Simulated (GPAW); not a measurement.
# Bands by layer and vacuum level of trilayer ABC graphene, part 2 of 5

How far below the vacuum do the levels of trilayer ABC graphene lie, and where along the normal do they sit?

What experiments report for this system:
- Work function, 3 ML region: 4.45 eV (threshold X-PEEM, erfc fit, Schottky corrected; furnace (CCS) grown on 6H-SiC(000-1), 3 ML region; local micron-scale region on SiC; graphene electron-doped by interface charge transfer; Schottky-corrected threshold). “Microscopic correlation between chemical and electronic states in epitaxial graphene on SiC(000-1)”, 2011, arxiv:1104.1359.

GPAW 26.7.0; DFT, PBEsol, PAW datasets of GPAW, plane waves, scalar-relativistic.

So far, gap on the k-mesh (eV): step 2 (the crystal that the slab is cut from) 0.765.

## Step 3: Relaxing the atoms

System of this step: C. The cell holds 6 atoms: 6 C. Its edges and angles: a = 2.456 Å, b = 2.456 Å, c = 21.748 Å, α = 90.0°, β = 90.0°, γ = 120.0°. It derives from C. How the cell was made: sheets cut from a layered crystal; 3 sheets. Regions: L1, 2 atoms (2 C); L2, 2 atoms (2 C); L3, 2 atoms (2 C). Vacuum lies along c.

The cut or typed positions aren't at rest, and spectra shift with geometry, so the relaxation comes first.

run.py

```python
import json
import numpy as np
from ase import Atoms
from ase.parallel import paropen
from gpaw import GPAW, PW, FermiDirac, Mixer, MixerDif, setup_paths
from ase.constraints import FixAtoms
from ase.optimize import BFGS

setup_paths.insert(0, '.')
atoms = Atoms(['C', 'C', 'C', 'C', 'C', 'C'],
              cell=[[2.456057, 0.0, 0.0], [-1.228029, 2.127008, 0.0], [0.0, 0.0, 21.747575]],
              scaled_positions=[[0.0, 0.0, 0.655134], [0.333333, 0.666667, 0.652672], [0.333333, 0.666667, 0.501231], [0.666667, 0.333333, 0.498769], [0.666667, 0.333333, 0.347328], [0.0, 0.0, 0.344866]],
              pbc=(True, True, True))
params = dict(mode=PW(500),
              xc='PBEsol',
              kpts={'size': (18, 18, 1), 'gamma': True},
              occupations=FermiDirac(0.05),
              nbands=-8,
              maxiter=200,
              txt='gs.txt',
              mixer=Mixer(0.05, 8, 80))
atoms.calc = calc = GPAW(**params)
opt = BFGS(atoms, trajectory='relax.traj', logfile='relax.log')
done = opt.run(fmax=0.03, steps=45)
atoms.get_potential_energy()
ef = calc.get_fermi_level()
nk, ns = len(calc.get_ibz_k_points()), calc.get_number_of_spins()
out = dict(free=atoms.get_potential_energy(force_consistent=True), ef=ef, nel=calc.get_number_of_electrons(), cell=atoms.cell[:], frac=atoms.get_scaled_positions(wrap=False),
           eig=[[calc.get_eigenvalues(k, s) for k in range(nk)] for s in range(ns)], forces=atoms.get_forces(apply_constraint=False), done=bool(done))
out['v'] = calc.get_electrostatic_potential().mean(axis=(0, 1))
with paropen('out.json', 'w') as f:
    json.dump(out, f, default=lambda a: a.tolist())
```

Command:

```bash
gpaw-setup -f PBEsol C > setup.log
OMP_NUM_THREADS=1 mpirun -n 4 gpaw python run.py > run.log
```

Numbers of over 12 decimals in the logs are rounded to 6 here.

Output:

```text
__  _  _
 | _ |_)|_||  |
 |__||  | ||/\| - 26.7.0

units:  Angstrom and eV
cores:  4
OpenMP: True

Versions:

Paths:

Git-hashes:

OMP_NUM_THREADS: 1

Environment variables:
  GPAW_CPUPY:          False
  GPAW_DEBUG:          False
  GPAW_MPI_BACKEND:    cgpaw
  GPAW_MPI_OPTIONS:    None
  GPAW_NO_C_EXTENSION: False
  GPAW_NO_GPU_MPI:     False
  GPAW_TRACE:          False
  GPAW_USE_GPUS:       False

Input parameters:
  mode=PW(ecut=500.0),
  kpts=MonkhorstPack(size=(18, 18, 1), gamma=True),
  maxiter=200,
  mixer=Pulay(name='pulay', nmaxold=8, beta=0.05, weight=80, sigma=0.015, g_ss=None),
  nbands=-8,
  occupations=Occupations(name='fermi-dirac', width=0.05, fixmagmom=False),
  xc=XC(name='PBEsol')

Diagonalizing LCAO Hamiltonian
Converting LCAO to pw mode

       CC

        C  C

       C   C

Atoms  # Å, Bohr magnetons
|   | symbol |         x |        y |         z |    initial magnetic moments |
|---|--------|-----------|----------|-----------|-----------------------------|
| 0 |      C |  0.000000 | 0.000000 | 14.247576 | ( 0.0000,  0.0000,  0.0000) |
| 1 |      C | -0.000002 | 1.418006 | 14.194033 | ( 0.0000,  0.0000,  0.0000) |
| 2 |      C | -0.000002 | 1.418006 | 10.900559 | ( 0.0000,  0.0000,  0.0000) |
| 3 |      C |  1.228030 | 0.709002 | 10.847016 | ( 0.0000,  0.0000,  0.0000) |
| 4 |      C |  1.228030 | 0.709002 |  7.553542 | ( 0.0000,  0.0000,  0.0000) |
| 5 |      C |  0.000000 | 0.000000 |  7.499999 | ( 0.0000,  0.0000,  0.0000) |

Unit cell  # Å
| periodic |         x |        y |         z |   lengths |     angles |
|----------|-----------|----------|-----------|-----------|------------|
|      yes |  2.456057 | 0.000000 |  0.000000 |  2.456057 |  90.000000 |
|      yes | -1.228029 | 2.127008 |  0.000000 |  2.456057 |  90.000000 |
|      yes |  0.000000 | 0.000000 | 21.747575 | 21.747575 | 120.000007 |

Number of symmetries: 2
Symmetry operations  # r_c * U_cc + t_c -> r_c
|   | kind |            matrix            |
|---|------|------------------------------|
| 0 |  E   |  1, 0, 0,  0, 1, 0,  0, 0, 1 |
| 1 |  i   | -1, 0, 0,  0,-1, 0,  0, 0,-1 |

BZ-sampling:
  Number of BZ points: 324
  Number of IBZ points: 164

  Monkhorst-Pack size: [18, 18, 1]
  Monkhorst-Pack shift: [0.027778, 0.027778, 0.0]

K-points  # in reciprocal-cell coordinates
|     |                                coordinates |     weight |
|-----|--------------------------------------------|------------|
|   0 | ( -0.00000000,  -0.00000000,   0.00000000) | 0.00308642 |
|   1 | ( -0.00000000,   0.05555556,   0.00000000) | 0.00617284 |
|   2 | ( -0.00000000,   0.11111111,   0.00000000) | 0.00617284 |
|   3 | ( -0.00000000,   0.16666667,   0.00000000) | 0.00617284 |
|   4 | ( -0.00000000,   0.22222222,   0.00000000) | 0.00617284 |
|   5 | ( -0.00000000,   0.27777778,   0.00000000) | 0.00617284 |
|   6 | ( -0.00000000,   0.33333333,   0.00000000) | 0.00617284 |
|   7 | ( -0.00000000,   0.38888889,   0.00000000) | 0.00617284 |
|   8 | ( -0.00000000,   0.44444444,   0.00000000) | 0.00617284 |
|   9 | ( -0.00000000,   0.50000000,   0.00000000) | 0.00308642 |
| ... |                                            |            |
| 163 | (  0.50000000,   0.50000000,   0.00000000) | 0.00308642 |

Plane wave coefficients: 2938
Cutoff: 500.0 eV

Spin-components: 1 (collinear spins)
Bands:           20
Projectors:      30
Spin-degeneracy: 2
Datatype:        complex128

  Storage: CPU
  Wave functions: 153_084_160 bytes (38_271_040 per core)
  Projectors: 153_084_160 bytes (38_271_040 per core)

Parallelization:
  kpt:    4
  domain: 1
  band:   1

Density:
  Valence electrons: 24.0
  Components: 1
  Grid points: [ 14  14 120]
  Charge: 0.0  # |e|

Potential:
  Grid points: [ 14  14 120]

species:
  C:
    name:    Carbon
    Z:       6.0
    valence: 4
    core:    2
    charge:  0.0  # [|e|]
    compensation charges:
      type: gauss
      rc: 0.20  # [Å]
      lmax: 2
    cutoffs:
      filter: 1.14  # [Å]
      core: 1.14  # [Å]
    projectors
    | kind |    occ | energy [eV] | rcut [Å] |
    |------|--------|-------------|----------|
    |   2s |  2.000 |     -13.648 |    0.635 |
    |   2p |  2.000 |      -5.232 |    0.635 |
    |    s |        |      13.563 |    0.635 |
    |    p |        |      21.979 |    0.635 |
    |    d |        |       0.000 |    0.635 |

    Using partial waves for C as LCAO basis

Reference energy: -6137.771792  # eV

eigensolver:
  PPCG
  Converge bands: occupied
  niter=2

density mixing:
  Pulay-Mixer
  Linear mixing parameters: 0.05
  Old densities: 8
  Fourier metric: weight=80, sigma=0.015

occupation numbers:
  Fermi-Dirac:
    width: 0.0500  # eV

poisson solver:
  ecut: 4000.0  # eV

xc functional:
  name: PBEsol with 2 nearest neighbor stencil

Initialization done in: 1.684 s

convergence criteria:
- Maximum [total energy] change in last 3 cyles: 0.0005 eV / valence electron
- Maximum integral of absolute [dens]ity change: 0.0001 electrons / valence electron
- Maximum integral of absolute [eigenst]ate change: 4e-08 eV^2 / valence electron
maximum number of iterations: 200

SCF iterations
|iter     |     time |      energy | eigst |  dens |
|---------|----------|-------------|-------|-------|
|iter:   1|       0s |  -60.808288 | +0.60 |       |
|iter:   2|       3s |  -60.442956 | -1.04 | -0.75 |
|iter:   3|       6s |  -57.806828 | -0.70 | -0.78 |
|iter:   4|       9s |  -57.697400 | -2.11 | -1.50 |
|iter:   5|      12s |  -57.718741 | -2.90 | -1.55 |
|iter:   6|      15s |  -57.719404 | -3.27 | -1.99 |
|iter:   7|      17s |  -57.717863c| -3.82 | -2.27 |
|iter:   8|      20s |  -57.717868c| -5.21 | -3.12 |
|iter:   9|      23s |  -57.717925c| -5.46 | -3.19 |
|iter:  10|      26s |  -57.717920c| -6.68 | -3.44 |
|iter:  11|      28s |  -57.717922c| -6.58 | -3.52 |
|iter:  12|      31s |  -57.717922c| -7.30 | -4.00 |
|iter:  13|      34s |  -57.717922c| -7.99c| -4.43c|

Converged in 13 steps
SCF loop duration: 36.536 s (2.810 s/step)
Energy contributions relative to reference atoms: (reference = -6137.771792)

Energy contributions:
  Kinetic:          56.761924
  Coulomb:         -57.489511
  Zero:              0.058735
  External:          0.000000
  Xc:              -57.048640
  Entropy:          -0.000860
  Spinorbit:         0.000000
  ----------------------------
  Free energy:     -57.718352
  Extrapolated:    -57.717922

dipole moment: (-4.857618, -8.413646, 0.000031)  # |e|*Ang

Fermi level: 0.536
Eigenvalues  # (at kpt = [-0.000, -0.000, 0.000])
| band index |      eig [eV] | occ [0-2] |
|------------|---------------|-----------|
[...]
|         12 |         4.051 |     0.000 |
|         13 |         4.346 |     0.000 |
|         14 |         5.059 |     0.000 |
|         15 |         6.181 |     0.000 |
|         16 |         6.437 |     0.000 |
|         17 |         8.597 |     0.000 |
|         18 |         8.677 |     0.000 |
[...]
Gap: 0.017 eV
Transition (v -> c):
  (s=0, k=114, n=11, [0.33, 0.33, 0.00]) -> (s=0, k=114, n=12, [0.33, 0.33, 0.00])
No difference between direct/indirect transitions

Forces  # eV/Ang
|        x |        y |        z |
|----------|----------|----------|
| -0.00007 |  0.00009 | -0.86513 |  # C    0
|  0.00005 | -0.00008 |  0.91008 |  # C    1
|  0.00015 | -0.00004 | -0.86891 |  # C    2
| -0.00015 |  0.00004 |  0.86891 |  # C    3
| -0.00005 |  0.00008 | -0.91008 |  # C    4
|  0.00007 | -0.00009 |  0.86513 |  # C    5

Force computation time: 0.330  # s

       CC

        C  C

       C   C

Atoms  # Å, Bohr magnetons
|   | symbol |         x |         y |         z |    initial magnetic moments |
|---|--------|-----------|-----------|-----------|-----------------------------|
| 0 |      C | -0.000001 |  0.000001 | 14.235217 | ( 0.0000,  0.0000,  0.0000) |
| 1 |      C | -0.000001 |  1.418005 | 14.207034 | ( 0.0000,  0.0000,  0.0000) |
| 2 |      C |  0.000001 |  1.418006 | 10.888146 | ( 0.0000,  0.0000,  0.0000) |
| 3 |      C |  1.228027 |  0.709002 | 10.859429 | ( 0.0000,  0.0000,  0.0000) |
| 4 |      C |  1.228029 |  0.709003 |  7.540541 | ( 0.0000,  0.0000,  0.0000) |
| 5 |      C |  0.000001 | -0.000001 |  7.512358 | ( 0.0000,  0.0000,  0.0000) |

Unit cell  # Å
| periodic |         x |        y |         z |   lengths |     angles |
|----------|-----------|----------|-----------|-----------|------------|
|      yes |  2.456057 | 0.000000 |  0.000000 |  2.456057 |  90.000000 |
|      yes | -1.228029 | 2.127008 |  0.000000 |  2.456057 |  90.000000 |
|      yes |  0.000000 | 0.000000 | 21.747575 | 21.747575 | 120.000007 |

Initialization done in: 0.462 s

convergence criteria:
- Maximum [total energy] change in last 3 cyles: 0.0005 eV / valence electron
- Maximum integral of absolute [dens]ity change: 0.0001 electrons / valence electron
- Maximum integral of absolute [eigenst]ate change: 4e-08 eV^2 / valence electron
maximum number of iterations: 200

SCF iterations
|iter     |     time |      energy | eigst |  dens |
|---------|----------|-------------|-------|-------|
|iter:   1|      38s |  -57.769636 | -2.28 |       |
|iter:   2|      40s |  -57.769494 | -4.20 | -2.87 |
|iter:   3|      43s |  -57.768822c| -4.84 | -2.94 |
|iter:   4|      46s |  -57.768778c| -6.40 | -3.16 |
|iter:   5|      49s |  -57.768588c| -5.31 | -3.19 |
|iter:   6|      52s |  -57.768586c| -7.22 | -3.61 |
|iter:   7|      54s |  -57.768582c| -6.57 | -3.69 |
|iter:   8|      57s |  -57.768582c| -7.56c| -4.34c|

Converged in 8 steps
SCF loop duration: 21.684 s (2.710 s/step)
Energy contributions relative to reference atoms: (reference = -6137.771792)

Energy contributions:
  Kinetic:          56.979821
  Coulomb:         -57.684507
  Zero:              0.058743
  External:          0.000000
  Xc:              -57.122207
  Entropy:          -0.000864
  Spinorbit:         0.000000
  ----------------------------
  Free energy:     -57.769014
  Extrapolated:    -57.768582

dipole moment: (-0.000022, -0.000038, -0.000387)  # |e|*Ang

Fermi level: 0.540
Eigenvalues  # (at kpt = [-0.000, -0.000, 0.000])
| band index |      eig [eV] | occ [0-2] |
|------------|---------------|-----------|
[...]
|        ... |               |           |
[...]
Gap: 0.018 eV
Transition (v -> c):
  (s=0, k=114, n=11, [0.33, 0.33, 0.00]) -> (s=0, k=114, n=12, [0.33, 0.33, 0.00])
No difference between direct/indirect transitions

Forces  # eV/Ang
|        x |        y |        z |
|----------|----------|----------|
|  0.00003 | -0.00005 | -0.44481 |  # C    0
| -0.00004 |  0.00005 |  0.47623 |  # C    1
| -0.00009 |  0.00002 | -0.45524 |  # C    2
|  0.00009 | -0.00002 |  0.45524 |  # C    3
|  0.00004 | -0.00005 | -0.47623 |  # C    4
| -0.00003 |  0.00005 |  0.44481 |  # C    5

Force computation time: 0.350  # s

       CC

        C  C

       C   C

Atoms  # Å, Bohr magnetons
|   | symbol |         x |         y |         z |    initial magnetic moments |
|---|--------|-----------|-----------|-----------|-----------------------------|
| 0 |      C |  0.000000 | -0.000000 | 14.221962 | ( 0.0000,  0.0000,  0.0000) |
| 1 |      C | -0.000002 |  1.418007 | 14.221225 | ( 0.0000,  0.0000,  0.0000) |
| 2 |      C | -0.000002 |  1.418006 | 10.874580 | ( 0.0000,  0.0000,  0.0000) |
| 3 |      C |  1.228030 |  0.709002 | 10.872995 | ( 0.0000,  0.0000,  0.0000) |
| 4 |      C |  1.228030 |  0.709001 |  7.526350 | ( 0.0000,  0.0000,  0.0000) |
| 5 |      C | -0.000000 |  0.000000 |  7.525613 | ( 0.0000,  0.0000,  0.0000) |

Unit cell  # Å
| periodic |         x |        y |         z |   lengths |     angles |
|----------|-----------|----------|-----------|-----------|------------|
|      yes |  2.456057 | 0.000000 |  0.000000 |  2.456057 |  90.000000 |
|      yes | -1.228029 | 2.127008 |  0.000000 |  2.456057 |  90.000000 |
|      yes |  0.000000 | 0.000000 | 21.747575 | 21.747575 | 120.000007 |

Initialization done in: 0.475 s

convergence criteria:
- Maximum [total energy] change in last 3 cyles: 0.0005 eV / valence electron
- Maximum integral of absolute [dens]ity change: 0.0001 electrons / valence electron
- Maximum integral of absolute [eigenst]ate change: 4e-08 eV^2 / valence electron
maximum number of iterations: 200

SCF iterations
|iter     |     time |      energy | eigst |  dens |
|---------|----------|-------------|-------|-------|
|iter:   1|      60s |  -57.787605 | -2.21 |       |
|iter:   2|      63s |  -57.787730 | -4.11 | -3.04 |
|iter:   3|      66s |  -57.787720c| -5.71 | -3.08 |
|iter:   4|      69s |  -57.787713c| -6.08 | -3.20 |
|iter:   5|      72s |  -57.787713c| -6.87 | -3.59 |
|iter:   6|      75s |  -57.787713c| -7.95c| -4.01c|

Converged in 6 steps
SCF loop duration: 17.274 s (2.879 s/step)
Energy contributions relative to reference atoms: (reference = -6137.771792)

Energy contributions:
  Kinetic:          57.021438
  Coulomb:         -57.722346
  Zero:              0.058860
  External:          0.000000
  Xc:              -57.145230
  Entropy:          -0.000869
  Spinorbit:         0.000000
  ----------------------------
  Free energy:     -57.788148
  Extrapolated:    -57.787713

dipole moment: (-0.000067, -0.000116, -0.001185)  # |e|*Ang

Fermi level: 0.541
Eigenvalues  # (at kpt = [-0.000, -0.000, 0.000])
| band index |      eig [eV] | occ [0-2] |
|------------|---------------|-----------|
[...]
|        ... |               |           |
[...]
|         12 |         4.072 |     0.000 |
|         13 |         4.355 |     0.000 |
|         14 |         5.081 |     0.000 |
|         15 |         6.211 |     0.000 |
|         16 |         6.459 |     0.000 |
|         17 |         8.613 |     0.000 |
|         18 |         8.719 |     0.000 |
|         19 |         8.911 |     0.000 |

Gap: 0.019 eV
Transition (v -> c):
  (s=0, k=114, n=11, [0.33, 0.33, 0.00]) -> (s=0, k=114, n=12, [0.33, 0.33, 0.00])
No difference between direct/indirect transitions

Forces  # eV/Ang
|        x |        y |        z |
|----------|----------|----------|
| -0.00010 |  0.00014 |  0.02191 |  # C    0
|  0.00009 | -0.00013 |  0.01563 |  # C    1
|  0.00025 | -0.00006 | -0.00124 |  # C    2
| -0.00025 |  0.00006 |  0.00124 |  # C    3
| -0.00009 |  0.00013 | -0.01563 |  # C    4
|  0.00010 | -0.00014 | -0.02191 |  # C    5

Force computation time: 0.338  # s

timing:  # [seconds]
  Total:  79.300  # ━━━━━━━━━━━━━━━━━━━━━━━━━━━━━━━━━━━━━━━━━━━━━━━━━━━━━━━━━
  Init:    1.388  # ━
  SCF:    75.493  # ━━━━━━━━━━━━━━━━━━━━━━━━━━━━━━━━━━━━━━━━━━━━━━━━━━━━━━╸
  Forces:  1.019  # ╸
  Move:    0.936  # ╸

Max RSS: 251.938  # MiB
```

It took 81 s on 4 MPI ranks of Arm Neoverse V2, shared host; 5.4 min of CPU time.

Relaxation path:

| step | energy less that of the first step (eV) | largest force (eV/Å) |
| --- | --- | --- |
| 1 | 0.0000 | 0.9101 |
| 2 | -0.0507 | 0.4762 |
| 3 | -0.0698 | 0.0219 |

The atoms that moved most (Å):

| atom | dx | dy | dz | length |
| --- | --- | --- | --- | --- |
| C5 | 0.000 | 0.000 | -0.027 | 0.027 |
| C2 | 0.000 | 0.000 | 0.027 | 0.027 |
| C3 | 0.000 | 0.000 | -0.026 | 0.026 |
| C4 | 0.000 | 0.000 | 0.026 | 0.026 |
| C1 | 0.000 | 0.000 | -0.026 | 0.026 |
| C6 | 0.000 | 0.000 | 0.026 | 0.026 |

The relaxed structure:

```xyz
6
Lattice="2.4561 0.0000 0.0000 -1.2280 2.1270 0.0000 0.0000 0.0000 21.7476" Properties=species:S:1:pos:R:3
C     0.0000    0.0000   14.2220
C     0.0000    1.4180   14.2212
C     0.0000    1.4180   10.8746
C     1.2280    0.7090   10.8730
C     1.2280    0.7090    7.5263
C     0.0000    0.0000    7.5256
```

Numbers from this step:

| Quantity | Value |
| --- | --- |
| free energy | -57.7881 eV |
| Fermi energy | 0.5411 eV |
| work function, upper face | 4.328 eV |
| work function, lower face | 4.328 eV |

The relaxation ends 12 meV an atom lower, with a reported largest force of 0.022 eV/Å.

(Part 2 of 5 ends here.)

[Logs are printed without paths, hosts, clocks, repeated set-up lines and the standing remarks that a program may print on its own settings, such as how far it seeks lower states.]

[Hosts, paths, dates, database ids (printed as entryN), source tags and the programs' standing remarks are cut or masked in the printed files.]

[Maps of the electrostatic potential energy from the unnamed code leave out the sawtooth potential of an applied field or a dipole correction, so their vacuum need not be flat; work functions include it.]
